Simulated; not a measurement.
**Mg_i (4-fold void) (+2) in a 56-atom cell of MgSc2S4 (Fd-3m)**

How does the lattice of MgSc2S4 (Fd-3m) respond to Mg_i (4-fold void) at charge +2, and which states lie at the filling edge? The model is a cell of 56 host atoms with 1 Mg put in.

Method: plane-wave PAW DFT, PBEsol and LDA; relaxation and single points of a defect supercell at fixed charge in a uniform background.

## 1. Starting point

The cell holds 57 atoms: 9 Mg, 16 Sc and 32 S. Its edges and angles: a = 10.581 Å, b = 10.581 Å, c = 10.581 Å, α = 90.0°, β = 90.0°, γ = 90.0°. It derives from MgSc2S4 (space group Fd-3m). Nearest the centre at fractional (0.162, 0.125, 0.088): Mg57 at 0.00 Å, Mg5 at 2.36 Å, Mg1 at 2.36 Å, S25 at 2.36 Å, S49 at 2.36 Å, S53 at 2.79 Å, S46 at 2.79 Å, S37 at 3.16 Å. The cell carries charge +2.

The host's dielectric constants go in as inputs: 6.61 for the electrons alone, 15.67 with the ions, from a response run on this crystal (DFPT, PBEsol) at that run's own cell.

The cell's shortest repeat is 10.6 Å.

## 2. Relaxing the atoms, PBEsol

Each atom starts 0.05 Å or so off its site in a random direction: a symmetric start keeps its symmetry, and would miss off-centre moves and Jahn–Teller distortions. Forces are taken at one point at (¼, ¼, ¼). The cell holds 2 electrons fewer than the neutral one, with a uniform background that keeps it neutral on the whole.

File qp2.relax/input.yaml:

```yaml
crystal:
  lattice:
    - [10.58071308, 0.0, 0.0]
    - [0.0, 10.58071308, 0.0]
    - [0.0, 0.0, 10.58071308]
  atoms:
    - { symbol: Mg, position: [0.0, 0.0, 0.0] }
    - { symbol: Mg, position: [0.0, 0.5, 0.5] }
    - { symbol: Mg, position: [0.5, 0.0, 0.5] }
    - { symbol: Mg, position: [0.5, 0.5, 0.0] }
    - { symbol: Mg, position: [0.25, 0.25, 0.25] }
    - { symbol: Mg, position: [0.25, 0.75, 0.75] }
    - { symbol: Mg, position: [0.75, 0.25, 0.75] }
    - { symbol: Mg, position: [0.75, 0.75, 0.25] }
    - { symbol: Sc, position: [0.125, 0.125, 0.625] }
    - { symbol: Sc, position: [0.125, 0.625, 0.125] }
    - { symbol: Sc, position: [0.625, 0.125, 0.125] }
    - { symbol: Sc, position: [0.625, 0.625, 0.625] }
    - { symbol: Sc, position: [0.375, 0.375, 0.625] }
    - { symbol: Sc, position: [0.375, 0.875, 0.125] }
    - { symbol: Sc, position: [0.875, 0.375, 0.125] }
    - { symbol: Sc, position: [0.875, 0.875, 0.625] }
    - { symbol: Sc, position: [0.375, 0.125, 0.875] }
    - { symbol: Sc, position: [0.375, 0.625, 0.375] }
    - { symbol: Sc, position: [0.875, 0.125, 0.375] }
    - { symbol: Sc, position: [0.875, 0.625, 0.875] }
    - { symbol: Sc, position: [0.125, 0.375, 0.875] }
    - { symbol: Sc, position: [0.125, 0.875, 0.375] }
    - { symbol: Sc, position: [0.625, 0.375, 0.375] }
    - { symbol: Sc, position: [0.625, 0.875, 0.875] }
    - { symbol: S, position: [0.38308278, 0.11691722, 0.11691722] }
    - { symbol: S, position: [0.38308278, 0.61691722, 0.61691722] }
    - { symbol: S, position: [0.88308278, 0.11691722, 0.61691722] }
    - { symbol: S, position: [0.88308278, 0.61691722, 0.11691722] }
    - { symbol: S, position: [0.36691722, 0.36691722, 0.86691722] }
    - { symbol: S, position: [0.36691722, 0.86691722, 0.36691722] }
    - { symbol: S, position: [0.86691722, 0.36691722, 0.36691722] }
    - { symbol: S, position: [0.86691722, 0.86691722, 0.86691722] }
    - { symbol: S, position: [0.36691722, 0.13308278, 0.63308278] }
    - { symbol: S, position: [0.36691722, 0.63308278, 0.13308278] }
    - { symbol: S, position: [0.86691722, 0.13308278, 0.13308278] }
    - { symbol: S, position: [0.86691722, 0.63308278, 0.63308278] }
    - { symbol: S, position: [0.11691722, 0.11691722, 0.38308278] }
    - { symbol: S, position: [0.11691722, 0.61691722, 0.88308278] }
    - { symbol: S, position: [0.61691722, 0.11691722, 0.88308278] }
    - { symbol: S, position: [0.61691722, 0.61691722, 0.38308278] }
    - { symbol: S, position: [0.38308278, 0.38308278, 0.38308278] }
    - { symbol: S, position: [0.38308278, 0.88308278, 0.88308278] }
    - { symbol: S, position: [0.88308278, 0.38308278, 0.88308278] }
    - { symbol: S, position: [0.88308278, 0.88308278, 0.38308278] }
    - { symbol: S, position: [0.13308278, 0.36691722, 0.63308278] }
    - { symbol: S, position: [0.13308278, 0.86691722, 0.13308278] }
    - { symbol: S, position: [0.63308278, 0.36691722, 0.13308278] }
    - { symbol: S, position: [0.63308278, 0.86691722, 0.63308278] }
    - { symbol: S, position: [0.13308278, 0.13308278, 0.86691722] }
    - { symbol: S, position: [0.13308278, 0.63308278, 0.36691722] }
    - { symbol: S, position: [0.63308278, 0.13308278, 0.36691722] }
    - { symbol: S, position: [0.63308278, 0.63308278, 0.86691722] }
    - { symbol: S, position: [0.11691722, 0.38308278, 0.11691722] }
    - { symbol: S, position: [0.11691722, 0.88308278, 0.61691722] }
    - { symbol: S, position: [0.61691722, 0.38308278, 0.61691722] }
    - { symbol: S, position: [0.61691722, 0.88308278, 0.11691722] }
    - { symbol: Mg, position: [0.161988, 0.125, 0.088012] }
  host:
    repeats: [1, 1, 1]
    atoms:
      - { symbol: Mg, position: [0.0, 0.0, 0.0] }
      - { symbol: Mg, position: [0.0, 0.5, 0.5] }
      # ... 54 more atoms of the perfect host
total_charge: 2
basis:
  ecutwfc: 420
  xc_grid: 2
hamiltonian:
  xc: pbesol
kpoints:
  mp_grid: { grid: [1, 1, 1], shift: [0.25, 0.25, 0.25] }
scf:
  occupations: { method: fixed }
  max_iter: 80
output:
  forces: true
  charged_corrections:
    epsilon: 6.61
    static_epsilon: 15.67
    defect_position: [0.161988, 0.125, 0.088012]
relax:
  f_tol: 0.02
  max_steps: 80
  random_displacement: { amplitude: 0.05, seed: 4863 }
checkpoint:
  write: "../qp2.relax.run"
  compress: false
  write_wavefunctions: true
  write_every: 100000
```

Started as:

```bash
$ dft run input.yaml --threads 4 --pin off --max-ram 14131MiB --backend cpu --events-out ev --progress --plain --runs-dir out
```

Numbers of over 12 decimals in the logs are rounded to 6 here.

The program printed:

```text
[... repeated set-up lines and file paths are left out, and long positions are rounded to six places ...]
Engine: dft, x86_64-unknown-linux-gnu
Pseudopotentials: kind: paw
Pseudopotential: Mg, paw, valence charge 10, recommended cutoff 420 eV (normal), Mg.paw
Pseudopotential: Sc, paw, valence charge 11, recommended cutoff 420 eV (normal), Sc.paw
Pseudopotential: S, paw, valence charge 6, recommended cutoff 420 eV (normal), S.paw
Functional definition: PBEsol
  exchange = pbesol_x
  correlation = pbesol_c
Crystal: 57 atoms, lattice volume = 1184.527 Å³
Basis set: ecut = 420 eV, 23031 PW (Γ), exchange–correlation on 144×144×144 points (8 copies of the dense FFT grid, shifted against one another)
Bands: 285, of which v1, the nominal top of the filled ones, is band 228 counted from 1 (227 counted from 0)
Symmetry: 1 space group operations
k-points: 1
Non-local potential: Mg, projectors of the file, l = 0: 3, l = 1: 2, l = 2: 1
Non-local potential: Sc, projectors of the file, l = 0: 3, l = 1: 2, l = 2: 3, l = 3: 1
Non-local potential: S, projectors of the file, l = 0: 2, l = 1: 2, l = 2: 2
PAW form: soft (Blöchl's): semilocal exchange-correlation on the pseudo side does not see the compensation charge
PAW frozen core: Mg, regenerated for the run's functional, and the local potential with it (the file was generated under x = pbe(κ = 0.804, μ = 0.219515), c = pbe(β = 0.066725))
PAW frozen core: Sc, regenerated for the run's functional, and the local potential with it (the file was generated under x = pbe(κ = 0.804, μ = 0.219515), c = pbe(β = 0.066725))
PAW frozen core: S, regenerated for the run's functional, and the local potential with it (the file was generated under x = pbe(κ = 0.804, μ = 0.219515), c = pbe(β = 0.066725))
PAW one-centre angular grid: Mg, 110 points (default); XC on 64 Gauss nodes
PAW one-centre angular grid: Sc, 590 points (default); XC on 64 Gauss nodes
PAW one-centre angular grid: S, 110 points (default); XC on 64 Gauss nodes
Initial density: superposition of atomic densities (neutral atoms scaled as one to the charged cell's electrons: chi_scale 0, normalization atom), corrected by the library's trained network
Initial wavefunctions: pseudopotential atomic-orbital guess
Functional: x = pbesol(κ = 0.804, μ = 0.123457), c = pbesol(β = 0.046)
SCF iter   1: F=—  HF=-79422.024431 eV  |F-HF|=—  |Δ(HF+E_count)|=         —  Δρ=8.92e-3  dr2=1.73e0  ethr=1.77e-3  ⟨swp⟩=5.0  Hψ=764  notcnv=0  defer=52
preconditioner: auto → Resta (q_TF=auto, 2.327 Å⁻¹)  ε∞=6.4  [insulator: Δε(μ)=1.359 eV  Ē_g=7.402 eV  n_scr=250 (ndim 8)  ℏωp=17.3 eV  f_vac=0.021  ε∞_Penn≈6.4]
SCF iter   2: F=—  HF=-79421.632734 eV  |F-HF|=—  |Δ(HF+E_count)|=   3.92e-1  Δρ=2.60e-3  dr2=8.72e-2  ethr=3.79e-4  ⟨swp⟩=3.0  Hψ=401  notcnv=0  defer=55
SCF iter   3: F=—  HF=-79421.613112 eV  |F-HF|=—  |Δ(HF+E_count)|=   1.96e-2  Δρ=1.38e-3  dr2=2.88e-2  ethr=1.91e-5  ⟨swp⟩=3.0  Hψ=413  notcnv=0  defer=55
SCF iter   4: F=—  HF=-79421.605695 eV  |F-HF|=—  |Δ(HF+E_count)|=   7.42e-3  Δρ=2.27e-4  dr2=1.07e-3  ethr=6.32e-6  ⟨swp⟩=3.0  Hψ=466  notcnv=0  defer=55
SCF iter   5: F=—  HF=-79421.606138 eV  |F-HF|=—  |Δ(HF+E_count)|=   4.43e-4  Δρ=9.94e-5  dr2=2.11e-4  ethr=2.34e-7  ⟨swp⟩=2.0  Hψ=486  notcnv=0  defer=55
SCF iter   6: F=—  HF=-79421.606108 eV  |F-HF|=—  |Δ(HF+E_count)|=   3.02e-5  Δρ=3.17e-5  dr2=1.84e-5  ethr=4.62e-8  ⟨swp⟩=2.0  Hψ=451  notcnv=0  defer=55
SCF iter   7: F=-79421.606109 eV  HF=-79421.606109 eV  |F-HF|=2.61e-7  |Δ(HF+E_count)|=   4.17e-7  Δρ=8.27e-6  dr2=1.35e-6  ethr=2.19e-9  ⟨swp⟩=4.0  Hψ=910  notcnv=0
SCF 1 converged in 7 iterations: F = -79421.606109 eV  dr2 = 1.35e-6
  greatest PAW one-centre occupation: 1.000 electrons in one spin orbital (limit 2), on the Mg atom at site 0 (counted from 0), in its partial waves of l = 0
relax step   1: F+E_penalty+E_count = -79421.60610883 eV  Δ(F+E_penalty+E_count) = +0.000e0 eV  max|allowed force component| = 2.732e0 eV/Å  Δτ_max = 0.0000 Å  (7 SCF iters, dr2 threshold 1.00e-5 eV, accepted)
[... the SCF cycles and remarks between the steps are left out from here to the last step ...]
relax step   2: F+E_penalty+E_count = -79423.61525250 eV  Δ(F+E_penalty+E_count) = -2.009e0 eV  max|allowed force component| = 1.139e0 eV/Å  Δτ_max = 0.1948 Å  (5 SCF iters, dr2 threshold 1.00e-4 eV, accepted)
relax step   3: F+E_penalty+E_count = -79424.16431036 eV  Δ(F+E_penalty+E_count) = -5.491e-1 eV  max|allowed force component| = 3.708e-1 eV/Å  Δτ_max = 0.1970 Å  (5 SCF iters, dr2 threshold 8.11e-5 eV, accepted)
relax step   4: F+E_penalty+E_count = -79424.28877781 eV  Δ(F+E_penalty+E_count) = -1.245e-1 eV  max|allowed force component| = 1.485e-1 eV/Å  Δτ_max = 0.2000 Å  (6 SCF iters, dr2 threshold 1.46e-5 eV, accepted)
relax step   5: F+E_penalty+E_count = -79424.30681497 eV  Δ(F+E_penalty+E_count) = -1.804e-2 eV  max|allowed force component| = 1.368e-2 eV/Å  Δτ_max = 0.1108 Å  (6 SCF iters, dr2 threshold 2.34e-6 eV, accepted)
iter 1 solved again at ethr=1.88e-10 eV; its pass at ethr=3.10e-3 eV (dr2=8.56e-7 eV) is discarded
SCF iter   1: F=—  HF=-79424.306655 eV  |F-HF|=—  |Δ(HF+E_count)|=         —  Δρ=6.09e-6  dr2=8.69e-7  ethr=1.88e-10  ⟨swp⟩=1.0  Hψ=692  notcnv=0  defer=51
SCF iter   2: F=—  HF=-79424.306815 eV  |F-HF|=—  |Δ(HF+E_count)|=   1.60e-4  Δρ=3.66e-6  dr2=3.93e-7  ethr=1.88e-10  ⟨swp⟩=2.0  Hψ=462  notcnv=0  defer=51
SCF iter   3: F=—  HF=-79424.306815 eV  |F-HF|=—  |Δ(HF+E_count)|=   1.73e-7  Δρ=1.99e-6  dr2=1.21e-7  ethr=8.63e-11  ⟨swp⟩=2.0  Hψ=461  notcnv=0  defer=51
SCF iter   4: F=-79424.306815 eV  HF=-79424.306815 eV  |F-HF|=3.39e-9  |Δ(HF+E_count)|=   5.76e-8  Δρ=1.13e-6  dr2=1.67e-8  ethr=2.19e-11  ⟨swp⟩=4.0  Hψ=823  notcnv=0
SCF 6 converged in 4 iterations: F = -79424.306815 eV  dr2 = 1.67e-8
relax step   6: F+E_penalty+E_count = -79424.30681524 eV  Δ(F+E_penalty+E_count) = -2.648e-7 eV  max|allowed force component| = 1.395e-2 eV/Å  Δτ_max = 0.0000 Å  (4 SCF iters, accepted)
NSCF: frozen V_eff on 1 k-points
the band table was solved once a step of the walk had ended and its energy, with any forces and stress, was formed, with the checks that follow a solve (1158 applications of the Hamiltonian). They found nothing against the state; [...]
SCF converged after 4 iterations
Free energy (F): -79424.306815 eV
Harris-Foulkes:  -79424.306815 eV  (|F-HF|=3.39e-9)
Internal energy: -79424.306815 eV  (E = F + TS)
E sigma→0 (E₀):  -79424.306815 eV
Fermi energy:    5.962244 eV
--- Per-component energies (eV) ---
  E_band       = -6104.586458
  E_kinetic    = 8297.109597
  E_local      = -34875.791952  (includes V_loc(G=0)·N_el)
  E_nonlocal   = 3064.777826
  E_hartree    = 12427.897699
  E_xc         = -5011.444916
  E_vxc        = -5219.126046  (∫ρ·V_xc dr)
  E_paw        = -36120.068329  (= ΣΔE_a)
  E_vpaw       = -2227.356730  (= ΣTr[D̂ρ^β])
  E_aug_tail   = 0.000187  (compensation charges beyond the density's cutoff)
  E_ewald      = -27211.363466
  E_core_change = 4.576539  (= ΣΔE_core)
  E_smearing   = -0.000000  (= −TS)
  E_closure    = -0.000000  (closes the sum)
  E_deformation_potential = 27.414179  (in the stress; not in F)
  Σ components = -79424.306815   (vs F -79424.306815, Δ=0.00e0)
--- Forces (eV/Å), atoms counted from 1 ---
  atom   1  Mg     0.01301350     0.00910599     0.00379779
  atom   2  Mg     0.00130441    -0.00126288    -0.00156964
  [... 2 atoms left out ...]
  atom   5  Mg    -0.00523401    -0.00958235    -0.01394682
  [... 11 atoms left out ...]
  atom  17  Sc     0.00595123    -0.00097739    -0.00253354
  [... 7 atoms left out ...]
  atom  25  S      0.00105534    -0.00385132    -0.00465035
  [... 9 atoms left out ...]
  atom  35  S     -0.00471963     0.00079260     0.00085228
  [... 1 atom left out ...]
  atom  37  S     -0.00131849    -0.00433369     0.00335001
  [... 8 atoms left out ...]
  atom  46  S      0.00007302    -0.00678032    -0.00013471
  [... 2 atoms left out ...]
  atom  49  S      0.00598481     0.00397710     0.00073662
  [... 3 atoms left out ...]
  atom  53  S     -0.00177645     0.00421130     0.00017078
  [... 3 atoms left out ...]
  atom  57  Mg    -0.00614243    -0.00087176     0.00597488
  max |Σ_I F_I| component: 1.63e-5 eV/Å
--- Charged-cell corrections in eV (Makov–Payne, q = +2.000 e, ε = 15.670) ---
  F (periodic)     = -79424.306815  (uncorrected; the corrections below are reported, never added to it)
  E_corr1          = +0.492836  (monopole, q²α_M/2εL)
  F Makov-Payne    = -79423.813979  (F + E_corr1; no measured alignment; for a localised charge, not one spread in a band: unchecked)
  no potential alignment in this run, which stands beside a crystal: run the host's input off dft write-host-input, and read the two finished runs by dft place-levels (neither reads a slab, a wire or a sheet, whose cell leaves a vacuum)
--- Band table (eV) ---
  k-point 0: bands = ["-68.9441", "-68.4503", "-68.4500", "-68.1599", [... 277 left out ...] "10.2148", "10.2316", "10.2639", "10.2641"]
--- Relaxed structure (6 steps of the walk, 6 accepted, 0 SCFs on fresh bases) ---
  F+E_penalty+E_count = -79424.30681524 eV   max|allowed force component| = 1.395e-2 eV/Å
  atoms:
    - { symbol: Mg, position: [-0.024624, -0.024885, -0.023888] }
    - { symbol: Mg, position: [0.003707, 0.499860, 0.500142] }
    [... 2 atoms left out ...]
    - { symbol: Mg, position: [0.273824, 0.273764, 0.274418] }
    [... 11 atoms left out ...]
    - { symbol: Sc, position: [0.375908, 0.124487, 0.873742] }
    [... 7 atoms left out ...]
    - { symbol: S, position: [0.373218, 0.121856, 0.122035] }
    [... 9 atoms left out ...]
    - { symbol: S, position: [0.877153, 0.127607, 0.127633] }
    [... 1 atom left out ...]
    - { symbol: S, position: [0.122112, 0.121464, 0.372641] }
    [... 8 atoms left out ...]
    - { symbol: S, position: [0.128127, 0.876512, 0.127531] }
    [... 2 atoms left out ...]
    - { symbol: S, position: [0.127646, 0.127083, 0.876527] }
    [... 3 atoms left out ...]
    - { symbol: S, position: [0.122327, 0.372530, 0.121719] }
    [... 3 atoms left out ...]
    - { symbol: Mg, position: [0.125632, 0.124572, 0.124111] }
```

Elapsed: 66 s, on 4 threads of Intel Xeon Platinum 8375C at 2.90GHz (Ice Lake), shared host; peak memory 2.1 GiB; 3.8 min of CPU time.

Relaxation path:

```csv
step,energy less that of the first step (eV),largest force component (eV/Å)
1,0.0000,2.7317
2,-2.0091,1.1393
3,-2.5582,0.3708
4,-2.6827,0.1485
5,-2.7007,0.0137
6,-2.7007,0.0139
```

The atoms that moved most (Å, from the sites as typed, ahead of the random displacement, the mean shift of all atoms taken out):

```csv
atom,dx,dy,dz,length
Mg57,-0.379,0.001,0.378,0.535
Mg5,0.258,0.257,0.254,0.444
Mg1,-0.255,-0.258,-0.257,0.444
S32,-0.150,-0.156,-0.167,0.274
S41,0.166,0.157,0.151,0.274
S37,0.061,0.054,-0.114,0.140
S35,0.114,-0.052,-0.062,0.140
S46,-0.046,0.107,-0.063,0.132
```

The largest force component ends at 0.0139 eV/Å, within the tolerance of 0.02 eV/Å. The energy fell by 2.70 eV, counted from the randomly displaced start.

Neighbours of Mg57 at the end:

```csv
atom,distance (Å)
S49,2.620
S25,2.620
S53,2.624
S46,2.625
S35,2.630
S37,2.630
Mg5,2.735
Mg1,2.735
```

(Part 1 of 2 ends here.)

[Logs are printed without paths, hosts, clocks, repeated set-up lines and the standing remarks that a program may print on its own settings, such as how far it seeks lower states.]

[Hosts, paths, dates, database ids (printed as entryN), source tags and the programs' standing remarks are cut or masked in the printed files.]

[A defect's name tells the site on which it was built; relaxed atoms can leave that site.]

[For some hosts the program warned that the k-mesh of the response run may be too coarse for force constants and the static dielectric constant; such warnings are not shown here.]
